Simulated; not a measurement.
# Sb_Zn (+1) in a 72-atom cell of ZnO (P6_3mc), part 2 of 2

Aim: the structure, spin and electronic states of Sb_Zn in ZnO (P6_3mc) with charge +1. The model is a cell of 72 host atoms with 1 Zn taken out and 1 Sb put in.

Plane-wave PAW DFT, r2SCAN; relaxation and single points of a defect supercell at fixed charge in a uniform background.

So far: The starting structure; Relaxing the atoms, r2SCAN.

## 3. Levels and charges at this geometry

Level of this step: plane-wave PAW DFT, r2SCAN; single point of a charged defect supercell on the structure relaxed with r2SCAN; PAW set soft_1.

The relaxed structure is kept and the sampling changed to a 2×2×2 shifted mesh. This run also reports how far each state near the gap is spread.

The sampling is now a 2×2×2 shifted mesh.

File qp1.point/input.yaml:

```yaml
crystal:
  checkpoint: "../qp1.relax.run"
  host: checkpoint
total_charge: 1
basis:
  ecutwfc: 500
  xc_grid: 2
hamiltonian:
  xc: r2scan
  pseudopotentials: { kind: paw, paw: { folder: soft_1 } }
kpoints:
  mp_grid: { grid: [2, 2, 2], shift: [0.5, 0.5, 0.5] }
scf:
  occupations: { method: fermi_dirac, width: 0.01 }
  max_iter: 100
output:
  forces: true
  eigenvalues: true
  charged_corrections:
    epsilon: [5.3, 5.3, 5.34]
    static_epsilon: [10.07, 10.07, 10.93]
    defect_position: [0.444444, 0.555556, 0.500209]
  eigenstates: { localisation: true }
  populations: true
  band_densities: [{ bands: [v1, v1] }, { bands: [c1, c1] }]
  write_density: true
  write_potential: true
  volumetric_format: npy
checkpoint:
  read: "../qp1.relax.run"
  write: "../qp1.point.run"
  compress: false
  write_wavefunctions: false
  write_every: 100000
```

Started as:

```
$ dft run input.yaml --threads 4 --pin off --max-ram 15073MiB --backend cpu --events-out ev --progress --plain --runs-dir out
```

Numbers of over 12 decimals in the logs are rounded to 6 here.

What it wrote:

```text
[...]
crystal.checkpoint: the structure is that of <dir>, a `relax` run, at its step 10: its result, under r2scan at a charge of 1 e; 72 atoms read, 0 with a starting moment; crystal.structure_sha256 for this input is
[...]
Crystal: 72 atoms, lattice volume = 850.248 Å³
Basis set: ecut = 500 eV, 21561 PW (Γ), exchange–correlation on 144×144×160 points (8 copies of the dense FFT grid, shifted against one another)
Bands: 397, of which v1, the nominal top of the filled ones, is band 325 counted from 1 (324 counted from 0)
Symmetry: 1 space group operations
[...]
k-points: 4 of 8 (time reversal used)
[...]
SCF iter   8: F=-143397.233823 eV  HF=-143397.233823 eV  |F-HF|=2.21e-9  |Δ(HF+E_count)|=   2.41e-8  Δρ=1.73e-6  dr2=2.65e-8  dr2_τ=1.61e-9  ethr=1.54e-11  ⟨swp⟩=12.0  Hψ=11788  notcnv=0
SCF 1 converged in 8 iterations: F = -143397.233823 eV  dr2 = 2.65e-8
[...]
SCF converged after 8 iterations
Free energy (F): -143397.233823 eV
[...]
Internal energy: -143397.233823 eV  (E = F + TS)
E sigma→0 (E₀):  -143397.233823 eV
Fermi energy:    8.630926 eV
[...]
--- Forces (eV/Å), atoms counted from 1 ---
  atom   1  Zn    -0.00973726    -0.00204505    -0.00601336
  atom   2  Zn     0.00801090    -0.00862891     0.00557231
  [... 3 atoms left out ...]
  atom   6  Zn    -0.01336760    -0.04552680     0.01138854
  [... 4 atoms left out ...]
  atom  11  O      0.08822135     0.01629556     0.04827306
  [... 23 atoms left out ...]
  atom  35  O     -0.10414265     0.02725295     0.06092511
  atom  36  O      0.00039522    -0.00445139     0.00052662
  [... 1 atom left out ...]
  atom  38  Sb     0.00767472     0.06885346    -0.04006969
  [... 1 atom left out ...]
  atom  40  O      0.01477339    -0.02906708    -0.12422740
  atom  41  Zn    -0.00637577     0.01245316    -0.01673541
  [... 1 atom left out ...]
  atom  43  O      0.01909959    -0.09187127     0.04845553
  [... 2 atoms left out ...]
  atom  46  Zn    -0.00948948     0.01071941     0.00814011
  [... 23 atoms left out ...]
  atom  70  Zn     0.01896228     0.01229417     0.00657940
  [... 2 atoms left out ...]
  max |Σ_I F_I| component: 8.85e-3 eV/Å
[...]
F Makov-Payne    = n/a  (the rows are of the electrons' constant alone; dft place-levels tells what screens the charge)
[...]
--- Band table (eV) ---
[...]
[... further k-points left out ...]
--- Löwdin populations: 72 sites ---
  site symbol       q [e]
     0     Zn     10.5127
     1     Zn     10.5143
  [... 3 atoms left out ...]
     5     Zn     10.5231
  [... 4 atoms left out ...]
    10      O      7.1242
  [... 23 atoms left out ...]
    34      O      7.1303
    35      O      7.3126
  [... 1 atom left out ...]
    37     Sb     13.5965
  [... 1 atom left out ...]
    39      O      7.1610
    40     Zn     10.5191
  [... 1 atom left out ...]
    42      O      7.0888
  [... 2 atoms left out ...]
    45     Zn     10.5201
  [... 23 atoms left out ...]
    69     Zn     10.5208
  [... 2 atoms left out ...]
  spilling = 0.009003 (of n_electrons = 650.000000)
--- Band densities, each state counted as filled ---
  window                                       electrons  max residual (eV)  cut levels
  bands: [v1, v1]                               2.000000             2.2e-9           0
  bands: [c1, c1]                               2.000000             1.6e-4           0
```

Wall time 3 min (4 threads of Arm Neoverse V2, shared host); peak memory 7.5 GiB; 12 min of CPU time.

Reading the cycles: dr2 is the Hartree energy of the density residual (eV), the measure of convergence; HF is the Harris–Foulkes estimate of the energy, which meets the free energy F at convergence.

Under r2SCAN at a 2×2×2 shifted mesh the largest force component on this structure is 0.12 eV/Å, so it isn't at rest in these settings.

States next to the filling edge at the first k-point, on the run's own zero (eigenstates.tsv). The participation number counts the atoms that a state is spread over, of 72; bands count from 0.

```csv
spin,band,energy (eV),occupation,participation,largest share on,share
both,319,6.759,2.00,48.7,O31,0.04
both,320,6.774,2.00,50.3,O23,0.04
both,321,6.787,2.00,51.6,O39,0.04
both,322,6.901,2.00,55.8,O56,0.03
both,323,7.001,2.00,49.4,O55,0.04
both,324,7.816,2.00,8.1,Sb38,0.20
both,325,9.854,0.00,64.9,Sb38,0.04
both,326,10.523,0.00,47.7,Sb38,0.07
both,327,10.611,0.00,45.9,Sb38,0.08
both,328,11.128,0.00,55.4,Zn66,0.04
both,329,11.263,0.00,23.4,Sb38,0.16
```

Under r2SCAN at the first k-point of a 2×2×2 shifted mesh, the highest filled state is spread over 8 of 72 atoms, and the lowest empty one, 2.04 eV above it, is spread over 65 of 72 atoms.

Valence electrons by atom (Löwdin), nearest atoms first, with the excess over far atoms of the same element, which can also hold differences between inequivalent host sites (the log counts sites from 0):

```csv
atom,distance from the centre (Å),electrons,excess
Sb38,0.25,13.596,-
O43,1.80,7.089,-0.224
O11,2.13,7.124,-0.189
O35,2.16,7.130,-0.183
O40,2.31,7.161,-0.152
Zn70,3.23,10.521,0.006
O36,3.23,7.313,0.000
Zn46,3.24,10.520,0.005
```

Smooth density of the highest filled band in the ac plane at fractional y = 0.556, through the centre, with atoms of Zn and O and Sb within 0.45 Å of it.

Ten even steps from '_' (-0.47 × 1e-1 Å⁻³) to '@' (5.68 × 1e-1 Å⁻³), each cell a mean:
```
______________________________________________________
______________________________________________________
______________________________________________________
______________________....____________________________
____________________....::..__________________________
____________________..--++::__________________________
____________________..++%%::__________________________
____________________..##@@--..__________..____________
______________________......__________________________
__________________..............______________________
__________________..::......::..______________________
____....__________....____......__________..__________
____________________..........________________________
______________________......__________________________
______________________________________________________
______________________________________________________
______________________________________________________
______________________________________________________
______..______________....______________....__________
____....________________..______________....__________
________________________..____________________________
______________________________________________________
______________________________________________________
________________________..____________________________
```
Columns run along a (9.7 Å), rows up along c (10.4 Å). Atoms in or near the plane, at fractional coordinates: Zn at (0.11, 0.00), O at (0.11, 0.19), Zn at (0.11, 0.50), O at (0.11, 0.69), Zn at (0.45, 0.00), O at (0.44, 0.19), Sb at (0.43, 0.51), O at (0.45, 0.72), Zn at (0.78, 0.00), O at (0.78, 0.19), Zn at (0.79, 0.50), O at (0.78, 0.69).

Smooth density of the lowest empty band in the ac plane at fractional y = 0.556, through the centre, with atoms of Zn and O and Sb within 0.45 Å of it.

Ten steps, logarithmic in the rise over the least value, from '_' (0.000 Å⁻³) to '@' (0.053 Å⁻³), each cell a mean:
```
::::----..............--==::..........::::--::::......
..::------::........::::::::..........::------::......
::--------::........................::::------::......
::::------::::::....__....____..::::::------------::::
--::....::::----::..::++++--....::----::....::::--==--
::__----....::::....++%%@@**::..::--::..::--....--==--
__==####==__..::..::++@@@@##--..::::..::**%%**....--::
__++%%%%==__........==%%%%**::..::::__..**%%**::..::::
..::++==::__....____..::--::..::::::..__--++--__::--::
::::......::......--======++++==--::::........::------
----::::::::::..::==++++==****++----::::..::----------
::..====__::......==++::..++**++--::::..::++--::::::::
....----........__::--====++==--....____::--::........
..::::::......::..__::======--......____..::::::....__
..::::::..........__..::::::........____..::::::......
::::::............................______....::::::::::
--::..__....::::::............::::::....__....::------
::......__..::::::..________..::::::..____::....------
__==****--__::::::..::++**++....::::....==**++....--::
__++%%%%++__..::::..==%%%%##::..::::..::**%%##::__::..
__::++++--__::::::....++++==__..::::....==**==__..::::
::..____..::::::::::..______..::::::::..______..::::::
--::....::--::::::::::::::::--::::::::::....::--------
--::====::::::....::::==++::::::....::::--++::--::::::
```
Columns run along a (9.7 Å), rows up along c (10.4 Å). Atoms in or near the plane, at fractional coordinates: Zn at (0.11, 0.00), O at (0.11, 0.19), Zn at (0.11, 0.50), O at (0.11, 0.69), Zn at (0.45, 0.00), O at (0.44, 0.19), Sb at (0.43, 0.51), O at (0.45, 0.72), Zn at (0.78, 0.00), O at (0.78, 0.19), Zn at (0.79, 0.50), O at (0.78, 0.69).

Valence density in the ac plane at fractional y = 0.556, through the centre, with atoms of Zn and O and Sb within 0.45 Å of it. It is the smooth field of the valence electrons, not physical close to the nuclei.

Ten steps, logarithmic in the rise over the least value, from '_' (0 e/Å³) to '@' (29 e/Å³), each cell a mean:
```
..==##%%++::........--##%%++::........--##%%**::......
....::--::............----::............::--::........
__________________________________________________..__
______________________________________________________
______________..____..::::..____..____________________
....::--::..........--++++==::..........::--::........
..--++**==::........==****++::........--++**==::......
..==****++::..____..::++++==::______..==****++::..____
__::====--..________..::::::..______..::====--..______
__..::::..__________..::--::..________..::::..________
..::++++--..______..--****++::..______::==++==..______
..++@@@@++..______..==####**--..____..--##@@##--..____
..==##%%==..........--****++::........--**%%**::......
....::--..............::::::............::--::........
______________..__________________..__________________
______________________________________________________
______________________________________________________
....::--::............::--::..__........::--::........
..--++**==::........--++**==::........--++**==::......
..==****++::..____..--****++::..____..--**##++--..____
..::====--..________::====--..________::==++--..______
__..::::..__________..::::..__________..::::..________
__::==++--..________::==++--..________::==++--..______
..==@@@@**::..____..==%%@@**::..____..==%%@@##::..____
```
Columns run along a (9.7 Å), rows up along c (10.4 Å). Atoms in or near the plane, at fractional coordinates: Zn at (0.11, 0.00), O at (0.11, 0.19), Zn at (0.11, 0.50), O at (0.11, 0.69), Zn at (0.45, 0.00), O at (0.44, 0.19), Sb at (0.43, 0.51), O at (0.45, 0.72), Zn at (0.78, 0.00), O at (0.78, 0.19), Zn at (0.79, 0.50), O at (0.78, 0.69).

## 4. Results

| Property | Result |
| --- | --- |
| charge | +1 |
| total moment | none, the run has no spin polarisation |
| energy gained in the first finished relaxation of this state as set up | 2.08 eV, from the randomly displaced start |
| largest displacement from the ideal sites | 0.34 Å |
| neighbours of Sb38 | O 2.04, O 2.10, O 2.11, O 2.21, Zn 3.11, Zn 3.12, Zn 3.15, Zn 3.17 Å |
| move of Sb38 off its site | 0.25 Å |
| highest filled state at the first k-point | spread over 8 of 72 atoms |
| lowest empty state at the first k-point | 2.04 eV above it, spread over 65 of 72 atoms |

In words: At charge +1 the cell relaxes by 2.08 eV from its start (a figure that depends in part on that start) in its first finished relaxation; after the last one (r2SCAN) atoms stand up to 0.34 Å from the ideal sites; at the first k-point the highest filled state is spread over 8 of 72 atoms and the lowest empty one lies 2.04 eV above it. The energy fell by 2.081 eV from the randomly displaced start; against the sites as typed, O40 ends farthest off, by 0.34 Å, once the mean shift is taken out. What this leaves open: r2SCAN makes the gap too small and tends to spread out bound carriers; spin–orbit coupling, which can matter with heavy atoms, is left out; force components of up to 0.12 eV/Å remain in a run at the final settings.

[Logs are printed without paths, hosts, clocks, repeated set-up lines and the standing remarks that a program may print on its own settings, such as how far it seeks lower states.]

[Hosts, paths, dates, database ids (printed as entryN), source tags and the programs' standing remarks are cut or masked in the printed files.]

[A defect's name tells the site on which it was built; relaxed atoms can leave that site.]

[For some hosts the program warned that the k-mesh of the response run may be too coarse for force constants and the static dielectric constant; such warnings are not shown here.]
